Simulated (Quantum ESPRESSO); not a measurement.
**Near-edge structure at the P K edge of CdPS3 (R3)**

What does one-electron theory with a core hole give for the P K edge of CdPS3 (R3)?

Program: Quantum ESPRESSO 7.5. Level of theory: X-ray absorption near-edge structure, plane-wave PAW LDA, one-electron final states by a Lanczos continued fraction. Results are calculated unless marked as measured.

### Step 1. Starting point

Symmetry: R3, No. 146, trigonal system. The conventional cell has a = 6.224 Å, b = 6.224 Å, c = 19.490 Å, α = 90.00°, β = 90.00°, γ = 120.00°. Nearest to Cd lie 6 S at 2.71 to 2.75 Å. Nearest to Cd lie 6 S at 2.71 to 2.73 Å. S has 1 P at 2.02 Å and 2 Cd at 2.71 to 2.75 Å nearest. S has 1 P at 2.05 Å and 2 Cd at 2.71 to 2.73 Å nearest. P has 3 S at 2.02 Å and 1 P at 2.23 Å nearest. Nearest to P lie 3 S at 2.05 Å and 1 P at 2.23 Å. Farther neighbours and most contacts between anions are not listed.

### Step 2. Ground state of the crystal

The ground state comes first: it tells whether the system has a gap, which decides how the excited electron is treated.

The input, scf.in:

```
&control
   calculation='scf', prefix='x', pseudo_dir='../pp', outdir='tmp', tprnfor=.true.
/
&system
   ibrav=0, nat=10, ntyp=4, nbnd=43
   ecutwfc=40, ecutrho=560
   occupations='smearing', smearing='mv', degauss=0.015
/
&electrons
   conv_thr=1.0e-07, electron_maxstep=120
   mixing_beta=0.5
/
ATOMIC_SPECIES
Cd 1.0 Cd.lda-n-kjpaw.UPF
S 1.0 S.lda-nl-kjpaw.UPF
P3 1.0 P.lda-nl-kjpaw.UPF
P4 1.0 P.lda-nl-kjpaw.UPF
CELL_PARAMETERS angstrom
  3.11200000 1.79671404 6.49666667
  -3.11200000 1.79671404 6.49666667
  0.00000000 -3.59342808 6.49666667
ATOMIC_POSITIONS crystal
Cd   0.67131333 0.67131333 0.67131333
Cd   0.32910000 0.32910000 0.32910000
S    0.60610000 0.90490000 0.23030000
S    0.90490000 0.23030000 0.60610000
S    0.23030000 0.60610000 0.90490000
S    0.39650000 0.09870000 0.76510000
S    0.09870000 0.76510000 0.39650000
S    0.76510000 0.39650000 0.09870000
P3   0.94236667 0.94236667 0.94236667
P4   0.05666667 0.05666667 0.05666667
K_POINTS automatic
5 5 5 0 0 0
```

The input, Cd.lda-n-kjpaw.ld1.in:

```
&input
   title='Cd', zed=48., rel=1, iswitch=3, dft='PZ',
   config='[Kr] 5s2 5p0.5 4d9.5'
/
&inputp
   file_pseudopw='Cd.lda-n-kjpaw.UPF', author='',
   lpaw=.true.,
   pseudotype=3,
   lloc=-1,
   rcloc=2.4,
   which_augfun='PSQ',
   rmatch_augfun_nc=.true.,
   nlcc=.true.,
   new_core_ps=.true.,
   rcore=1.8,
   tm=.true.,
   lgipaw_reconstruction=.true., use_paw_as_gipaw=.true.
/
6
5S  1  0  2.00  0.00  1.60  2.30  0.0
5S  1  0  0.00  6.00  1.60  2.30  0.0
5P  2  1  0.50  0.00  1.60  2.30  0.0
5P  2  1  0.00  8.00  1.60  2.30  0.0
4D  3  2  9.50  0.00  0.75  1.80  0.0
4D  3  2  0.00  4.30  0.75  1.80  0.0
```

The input, S.lda-nl-kjpaw.ld1.in:

```
&input
   title='S', zed=16., rel=1, iswitch=3, dft='PZ',
   config='[Ne] 3s2 3p4 3d-1'
/
&inputp
   file_pseudopw='S.lda-nl-kjpaw.UPF', author='',
   lpaw=.true.,
   pseudotype=3,
   lloc=2,
   which_augfun='PSQ',
   rmatch_augfun_nc=.true.,
   nlcc=.true.,
   new_core_ps=.true.,
   rcore=1.5,
   tm=.true.,
   lgipaw_reconstruction=.true., use_paw_as_gipaw=.true.
/
5
3S  1  0  2.00  0.00  1.50  1.70  0.0
3S  1  0  0.00  6.00  1.50  1.70  0.0
3P  2  1  4.00  0.00  1.50  1.70  0.0
3P  2  1  0.00  3.00  1.50  1.70  0.0
3D  3  2  0.00  1.50  1.60  1.60  0.0
```

The input, P.lda-nl-kjpaw.ld1.in:

```
&input
   title='P', zed=15., rel=1, iswitch=3, dft='PZ',
   config='[Ne] 3s2 3p3 3d-1'
/
&inputp
   file_pseudopw='P.lda-nl-kjpaw.UPF', author='',
   lpaw=.true.,
   pseudotype=3,
   lloc=2,
   which_augfun='PSQ',
   rmatch_augfun_nc=.true.,
   nlcc=.true.,
   new_core_ps=.true.,
   rcore=1.5,
   tm=.true.,
   lgipaw_reconstruction=.true., use_paw_as_gipaw=.true.
/
5
3S  1  0  2.00  0.00  1.50  1.80  0.0
3S  1  0  0.00  6.00  1.50  1.80  0.0
3P  2  1  3.00  0.00  1.50  1.80  0.0
3P  2  1  0.00  3.00  1.50  1.80  0.0
3D  3  2  0.00  1.50  1.70  1.70  0.0
```

On the command line:

```console
> OMP_NUM_THREADS=1 mpirun --oversubscribe --bind-to none -np 4 pw.x -nk 4 -in scf.in > scf.out
```

Log:

```text
     [... banner and references ...]
using ibrav=0 with symmetry is DISCOURAGED, use correct ibrav instead

     G-vector sticks info
     --------------------

     Using Slab Decomposition

     bravais-lattice index     =            0
     lattice parameter (alat)  =      14.0298  a.u.
     unit-cell volume          =    1470.8114 (a.u.)^3
     number of atoms/cell      =           10
     number of atomic types    =            4
     number of electrons       =        70.00
     number of Kohn-Sham states=           43
     kinetic-energy cutoff     =      40.0000  Ry
     charge density cutoff     =     560.0000  Ry
     scf convergence threshold =      1.0E-07
     mixing beta               =       0.5000
     number of iterations used =            8  plain     mixing
     Exchange-correlation= SLA  PZ   NOGX NOGC
                           (   1   1   0   0   0   0   0)

     celldm(1)=  14.029788  celldm(2)=   0.000000  celldm(3)=   0.000000
     celldm(4)=   0.000000  celldm(5)=   0.000000  celldm(6)=   0.000000

     crystal axes: (cart. coord. in units of alat)
               a(1) = (   0.419167   0.242006   0.875061 )
               a(2) = (  -0.419167   0.242006   0.875061 )
               a(3) = (   0.000000  -0.484013   0.875061 )

     reciprocal axes: (cart. coord. in units 2 pi/alat)
               b(1) = (  1.192841  0.688687  0.380926 )
               b(2) = ( -1.192841  0.688687  0.380926 )
               b(3) = (  0.000000 -1.377374  0.380926 )

     PseudoPot. #1 for Cd:     Pseudo is Projector augmented-wave + core cor, Zval = 12.0

     ../pp/S.lda-nl-kjpaw.UPF
     Pseudo is Projector augmented-wave + core cor, Zval =  6.0
     Shape of augmentation charge: PSQ
     Using radial grid of 1151 points,  4 beta functions with:
                l(1) =   0
                l(2) =   0
                l(3) =   1
                l(4) =   1
     Q(r) pseudized with 0 coefficients

     ../pp/P.lda-nl-kjpaw.UPF
     Pseudo is Projector augmented-wave + core cor, Zval =  5.0
     Shape of augmentation charge: PSQ
     Using radial grid of 1147 points,  4 beta functions with:
                l(1) =   0
[...]
Q(r) pseudized with 0 coefficients

     ../pp/P.lda-nl-kjpaw.UPF
     Pseudo is Projector augmented-wave + core cor, Zval =  5.0
     Shape of augmentation charge: PSQ
     Using radial grid of 1147 points,  4 beta functions with:
[...]
l(2) =   0
                l(3) =   1
                l(4) =   1
     Q(r) pseudized with 0 coefficients

     atomic species   valence    mass     pseudopotential
     Cd               12.00     1.00000     Cd( 1.00)
     S                 6.00     1.00000     S ( 1.00)
     P3                5.00     1.00000     P ( 1.00)
     P4                5.00     1.00000     P ( 1.00)

      3 Sym. Ops. (no inversion) found

   Cartesian axes

     site n.     atom                  positions (alat units)
         1        Cd     tau(   1) = (  -0.0000000   0.0000000   1.7623204  )
         2        Cd     tau(   2) = (  -0.0000000  -0.0000000   0.8639477  )
         3        S      tau(   3) = (  -0.1252472   0.2542034   1.5237437  )
         4        S      tau(   4) = (   0.2827702  -0.0186345   1.5237437  )
         5        S      tau(   5) = (  -0.1575230  -0.2355690   1.5237437  )
         6        S      tau(   6) = (   0.1248280  -0.2504765   1.1028394  )
         7        S      tau(   7) = (  -0.2793331   0.0171340   1.1028394  )
         8        S      tau(   8) = (   0.1545050   0.2333425   1.1028394  )
         9        P3     tau(   9) = (  -0.0000000   0.0000000   2.4738850  )
        10        P4     tau(  10) = (  -0.0000000  -0.0000000   0.1487604  )

     number of k points=    23  Marzari-Vanderbilt smearing, width (Ry)=  0.0150
                       cart. coord. in units 2pi/alat
[...]
ethr =  1.00E-02,  avg # of iterations =  4.2

     Threshold (ethr) on eigenvalues was too large:
     Diagonalizing with lowered threshold

     Davidson diagonalization with overlap
     ethr =  4.53E-04,  avg # of iterations =  4.0

     total energy              =   -1232.98125294 Ry
     estimated scf accuracy    <       0.28545152 Ry

     iteration #  2     ecut=    40.00 Ry     beta= 0.50
     Davidson diagonalization with overlap
     ethr =  4.08E-04,  avg # of iterations =  6.0

     total energy              =   -1233.03276097 Ry
     estimated scf accuracy    <       0.08301844 Ry

     iteration #  3     ecut=    40.00 Ry     beta= 0.50
     Davidson diagonalization with overlap
     ethr =  1.19E-04,  avg # of iterations =  5.5

     total energy              =   -1233.05120993 Ry
     estimated scf accuracy    <       0.01001787 Ry

     iteration #  4     ecut=    40.00 Ry     beta= 0.50
     Davidson diagonalization with overlap
     ethr =  1.43E-05,  avg # of iterations = 10.0

     total energy              =   -1233.05253726 Ry
     estimated scf accuracy    <       0.00127734 Ry

     iteration #  5     ecut=    40.00 Ry     beta= 0.50
[...]
total energy              =   -1233.05293144 Ry
     estimated scf accuracy    <       0.00008973 Ry

     iteration #  6     ecut=    40.00 Ry     beta= 0.50
[...]
total energy              =   -1233.05296905 Ry
     estimated scf accuracy    <       0.00000895 Ry

     iteration #  7     ecut=    40.00 Ry     beta= 0.50
[...]
total energy              =   -1233.05297319 Ry
     estimated scf accuracy    <       0.00000446 Ry

     iteration #  8     ecut=    40.00 Ry     beta= 0.50
     Davidson diagonalization with overlap
     ethr =  6.37E-09,  avg # of iterations =  2.0

     total energy              =   -1233.05297397 Ry
     estimated scf accuracy    <       0.00000016 Ry

     iteration #  9     ecut=    40.00 Ry     beta= 0.50
     Davidson diagonalization with overlap
     ethr =  2.31E-10,  avg # of iterations =  6.5

     total energy              =   -1233.05297416 Ry
     estimated scf accuracy    <       0.00000023 Ry

     iteration # 10     ecut=    40.00 Ry     beta= 0.50
     Davidson diagonalization with overlap
     ethr =  2.31E-10,  avg # of iterations =  2.0

     End of self-consistent calculation

          k = 0.0000 0.0000 0.0000 (  6307 PWs)   bands (ev):

   -10.2586  -9.0246  -7.1045  -7.1045  -6.8316  -6.8316  -4.4339  -2.4582
    -2.4190  -2.4190  -2.2886  -2.2886  -2.2158  -2.0971  -2.0971  -2.0519
    -2.0519  -2.0321  -0.9932   0.5064   0.5064   0.5753   0.5753   1.8881
     2.8102   3.1313   3.2642   3.2642   3.6667   4.0903   4.0903   4.4091
     4.4091   4.9406   4.9406   6.9781   8.3586   8.8956   8.8956   9.1316
     9.4507  10.1219  10.1702

     [... bands of 22 further k-points ...]

     the Fermi energy is     6.2803 ev

!    total energy              =   -1233.05297417 Ry
     total all-electron energy =    -28498.988398 Ry
     estimated scf accuracy    <       0.00000002 Ry
     smearing contrib. (-TS)   =       0.00000000 Ry
     internal energy E=F+TS    =   -1233.05297417 Ry

     The total energy is F=E-TS. E is the sum of the following terms:
     one-electron contribution =     -98.71407292 Ry
     hartree contribution      =      96.51745102 Ry
     xc contribution           =     -84.39236890 Ry
     ewald contribution        =    -253.28225223 Ry
     one-center paw contrib.   =    -893.18173114 Ry

     convergence has been achieved in  10 iterations

     Forces acting on atoms (cartesian axes, Ry/au):

     atom    1 type  1   force =    -0.00000000   -0.00000000    0.00135804
     atom    2 type  1   force =    -0.00000000   -0.00000000    0.00056835
     atom    3 type  2   force =    -0.00529680   -0.01066944    0.00255141
     atom    4 type  2   force =    -0.00659161    0.00992188    0.00255141
     atom    5 type  2   force =     0.01188841    0.00074756    0.00255141
     atom    6 type  2   force =    -0.00170841   -0.00673402   -0.00938400
     atom    7 type  2   force =    -0.00497763    0.00484654   -0.00938400
     atom    8 type  2   force =     0.00668604    0.00188748   -0.00938400
     atom    9 type  3   force =     0.00000000   -0.00000000    0.00441772
     atom   10 type  4   force =     0.00000000    0.00000000    0.01415364

     Total force =     0.032805     Total SCF correction =     0.000345

     XML data file, charge density, pseudopotentials, collected wavefunctions

=------------------------------------------------------------------------------=
   JOB DONE.
=------------------------------------------------------------------------------=
```

Wall time 54 s (4 MPI ranks of Arm Neoverse V2, shared host); peak memory 0.5 GiB.

Absorbing atoms carry a label of their own (element plus a letter or digit), as the spectrum program needs them as separate species.

The mesh shows a gap of 1.66 eV, so the hole is first treated in a charged cell, without the excited electron.

### Step 3. Spectrum without a core hole, P atom 9

Without a hole the spectrum is the empty density of states of the right symmetry on the absorber, weighted by matrix elements. It needs only the small cell and serves as the baseline.

The absorber has 3 S at 2.02 Å (pyramidal, site symmetry 3).

The input, xspectra.in:

```
&input_xspectra
   calculation='xanes_dipole', edge='K'
   prefix='x', outdir='tmp', xiabs=3, xe0=6.1465
   xonly_plot=.false., x_save_file='xanes.sav'
   xniter=3000, xcheck_conv=20, xerror=0.005
   xcoordcrys=.false., xepsilon(1)=1, xepsilon(2)=0, xepsilon(3)=0
/
&plot
   xnepoint=413, xemin=-10, xemax=45, terminator=.true., cut_occ_states=.true.
   xgamma=0.4
/
&pseudos
   filecore='../P.wfc'
/
&cut_occ
   cut_desmooth=0.1, cut_stepl=0.05, cut_stepu=0.05, cut_ierror=1e-5
/
5 5 5 0 0 0
```

On the command line:

```console
> OMP_NUM_THREADS=1 mpirun --oversubscribe --bind-to none -np 4 xspectra.x -nk 4 -in xspectra.in > xspectra.out
```

Log:

```text
     [... banner and references ...]
Reading input_file

     calculation: xanes_dipole

     xepsilon  [cartesian coordinates]:   1.000000   0.000000   0.000000

     xonly_plot: FALSE
        => complete calculation: Lanczos + spectrum plot

     filecore (core-wavefunction file): ../P.wfc

     main plot parameters:
        cut_occ_states: TRUE
        gamma_mode:  constant
        -> using xgamma [eV]:  0.40
        xemin [eV]: -10.00
        xemax [eV]:  45.00
        xnepoint:  413
        xe0 [eV]:   6.146500 (energy zero read in input file)

[...]
Results of STEP 1 successfully written in x_save_file
     x_save_file name:
     ->  xanes.sav
     x_save_file version:  2

     ... End STEP 1 ...

     ... Begin STEP 2 ...

     The spectrum is calculated using the following parameters:
        xe0 [eV]:    6.1465
        the occupied states are elimintate from the spectrum
        xemin [eV]: -10.00
        xemax [eV]:  45.00
        xnepoint:  413
        constant broadening parameter [eV]:    0.400
        Core level energy [eV]:  -2146.
         (from electron binding energy of neutral atoms in X-ray data booklet)

     Cross-section successfully written in xanes.dat

     ... End STEP 2 ...

                                END JOB XSpectra
```

It took 2.7 min on 4 MPI ranks; peak memory 0.43 GiB; 11 min of CPU time.

The P K spectrum, P atom 9, no core hole (energy from the lowest empty level; intensity scaled to a mean of 1 over the first 20 eV; the points at xe0, where the cut of filled states can leave a spike, are interpolated; polarised curves are means over the symmetry-equivalent atoms):

| E (eV) | isotropic | ε ⊥ c | ε ∥ c |
| --- | --- | --- | --- |
| -2.0 | 0.06 | 0.05 | 0.07 |
| -1.5 | 0.07 | 0.07 | 0.09 |
| -1.0 | 0.10 | 0.09 | 0.12 |
| -0.5 | 0.13 | 0.11 | 0.17 |
| 0.0 | 0.20 | 0.16 | 0.28 |
| 0.5 | 0.36 | 0.28 | 0.52 |
| 1.0 | 0.76 | 0.57 | 1.15 |
| 1.5 | 1.48 | 1.03 | 2.39 |
| 2.0 | 2.13 | 1.55 | 3.27 |
| 2.5 | 1.77 | 1.61 | 2.08 |
| 3.0 | 1.67 | 1.92 | 1.16 |
| 3.5 | 2.04 | 2.66 | 0.80 |
| 4.0 | 1.41 | 1.75 | 0.72 |
| 4.5 | 1.18 | 1.27 | 0.99 |
| 5.0 | 0.93 | 0.91 | 0.98 |
| 5.5 | 0.77 | 0.74 | 0.84 |
| 6.0 | 0.86 | 0.87 | 0.84 |
| 6.5 | 1.08 | 1.14 | 0.97 |
| 7.0 | 1.05 | 1.13 | 0.88 |
| 7.5 | 0.93 | 1.00 | 0.81 |
| 8.0 | 0.90 | 0.93 | 0.84 |
| 8.5 | 0.86 | 0.86 | 0.85 |
| 9.0 | 0.86 | 0.89 | 0.79 |
| 9.5 | 0.88 | 0.94 | 0.77 |
| 10.0 | 0.93 | 0.98 | 0.83 |
| 10.5 | 0.92 | 0.96 | 0.84 |
| 11.0 | 0.93 | 0.98 | 0.82 |
| 11.5 | 0.90 | 0.88 | 0.92 |
| 12.0 | 0.82 | 0.73 | 1.01 |
| 12.5 | 0.77 | 0.68 | 0.96 |
| 13.0 | 0.78 | 0.73 | 0.89 |
| 13.5 | 0.82 | 0.80 | 0.87 |
| 14.0 | 0.85 | 0.86 | 0.84 |
| 14.5 | 0.82 | 0.80 | 0.85 |
| 15.0 | 0.83 | 0.81 | 0.86 |
| 15.5 | 0.83 | 0.80 | 0.89 |
| 16.0 | 0.87 | 0.82 | 0.97 |
| 16.5 | 0.91 | 0.89 | 0.94 |
| 17.0 | 0.99 | 0.99 | 1.00 |
| 17.5 | 0.93 | 0.92 | 0.94 |
| 18.0 | 0.89 | 0.85 | 0.97 |
| 18.5 | 0.87 | 0.81 | 1.00 |
| 19.0 | 0.88 | 0.87 | 0.91 |
| 19.5 | 0.90 | 0.91 | 0.87 |
| 20.0 | 0.83 | 0.85 | 0.78 |
| 20.5 | 0.78 | 0.85 | 0.65 |
| 21.0 | 0.76 | 0.82 | 0.65 |
| 21.5 | 0.75 | 0.80 | 0.66 |
| 22.0 | 0.76 | 0.80 | 0.68 |
| 22.5 | 0.74 | 0.75 | 0.73 |
| 23.0 | 0.80 | 0.78 | 0.83 |
| 23.5 | 0.84 | 0.82 | 0.86 |
| 24.0 | 0.82 | 0.82 | 0.83 |
| 24.5 | 0.87 | 0.91 | 0.80 |
| 25.0 | 0.87 | 0.93 | 0.74 |
| 25.5 | 0.83 | 0.91 | 0.67 |
| 26.0 | 0.84 | 0.92 | 0.67 |
| 26.5 | 0.83 | 0.91 | 0.68 |
| 27.0 | 0.83 | 0.93 | 0.64 |
| 27.5 | 0.86 | 0.99 | 0.59 |
| 28.0 | 0.83 | 0.94 | 0.59 |
| 28.5 | 0.74 | 0.81 | 0.60 |
| 29.0 | 0.71 | 0.75 | 0.64 |
| 29.5 | 0.74 | 0.77 | 0.67 |
| 30.0 | 0.73 | 0.79 | 0.61 |
| 30.5 | 0.73 | 0.80 | 0.60 |
| 31.0 | 0.71 | 0.79 | 0.55 |
| 31.5 | 0.70 | 0.77 | 0.55 |
| 32.0 | 0.67 | 0.74 | 0.53 |

Main maxima below 24 eV (height): 2.1 eV (2.14), 3.5 eV (2.07), 6.5 eV (1.09), 10.8 eV (0.93) and 17.1 eV (1.00). A K edge sees empty p states on the absorber.

### Step 4. Another broadening

The final state's lifetime shortens with energy, so measured features broaden above the edge; the saved Lanczos coefficients are redrawn with a width that grows.

The input, xspectra_plot.in:

```
&input_xspectra
   calculation='xanes_dipole', edge='K'
   prefix='x', outdir='tmp', xiabs=3, xe0=6.1465
   xonly_plot=.true., x_save_file='xanes.sav'
   xniter=3000, xcheck_conv=20, xerror=0.005
   xcoordcrys=.false., xepsilon(1)=1, xepsilon(2)=0, xepsilon(3)=0
/
&plot
   xnepoint=413, xemin=-10, xemax=45, terminator=.true., cut_occ_states=.true.
   gamma_mode='variable', gamma_energy(1)=4, gamma_energy(2)=25, gamma_value(1)=0.3, gamma_value(2)=2.5
/
&pseudos
   filecore='../P.wfc'
/
&cut_occ
   cut_desmooth=0.1, cut_stepl=0.05, cut_stepu=0.05, cut_ierror=1e-5
/
5 5 5 0 0 0
```

On the command line:

```console
> OMP_NUM_THREADS=1 xspectra.x -in xspectra_plot.in > xspectra_plot.out
```

Log:

```text
     [... banner and references ...]
Reading input_file
     -------------------------------------------------------------------------

     calculation: xanes_dipole

     xonly_plot: TRUE
        => only the spectrum plot

     main plot parameters:
        cut_occ_states: TRUE
        gamma_mode:  variable
        -> first, constant up to point ( 4.00, 0.30) [eV]
        -> then, linear up to point (25.00, 2.50) [eV]
        -> finally, constant up to xemax
        xemin [eV]: -10.00
        xemax [eV]:  45.00
        xnepoint:  413
[...]
xemin [eV]: -10.00
        xemax [eV]:  45.00
        xnepoint:  413
        energy-dependent broadening parameter:
         -> first, constant up to point ( 4.00, 0.30) [eV]
         -> then, linear up to point (25.00, 2.50) [eV]
         -> finally, constant up to xemax
        Core level energy [eV]:  -2146.
         (from electron binding energy of neutral atoms in X-ray data booklet)

     Cross-section successfully written in xanes.dat

     -------------------------------------------------------------------------
                                END JOB XSpectra
     -------------------------------------------------------------------------
[key lines of the parts left out:]
Fermi level [eV]:   5.3149
```

Run time: 3.6 s. Hardware: 1 MPI rank; peak memory 0.05 GiB.

With a Lorentzian half width 0.3 eV up to 4 eV, rising linearly to 2.5 eV at 25 eV (counted from xe0, 0.8 eV below the zero used here), the maxima are 2.0 eV (2.39), 3.5 eV (2.25) and 6.7 eV (1.03).

(Continued in part 2 of 5.)

[Banner, clock and machine lines of the logs are left out without a mark of their own.]

[Logs are printed without paths, hosts, clocks, repeated set-up lines and the standing remarks that a program may print on its own settings, such as how far it seeks lower states.]

[Hosts, paths, dates, database ids (printed as entryN), source tags and the programs' standing remarks are cut or masked in the printed files.]

[Lists of maxima count a maximum above −3 eV only where it reaches 4 % of the highest in the window and stands out from its surroundings by 2 % of it (1.5 % where it reaches 55 %); shoulders and weaker maxima are passed over, and of the rest the first, up to two pre-edge ones and the few strongest are named.]
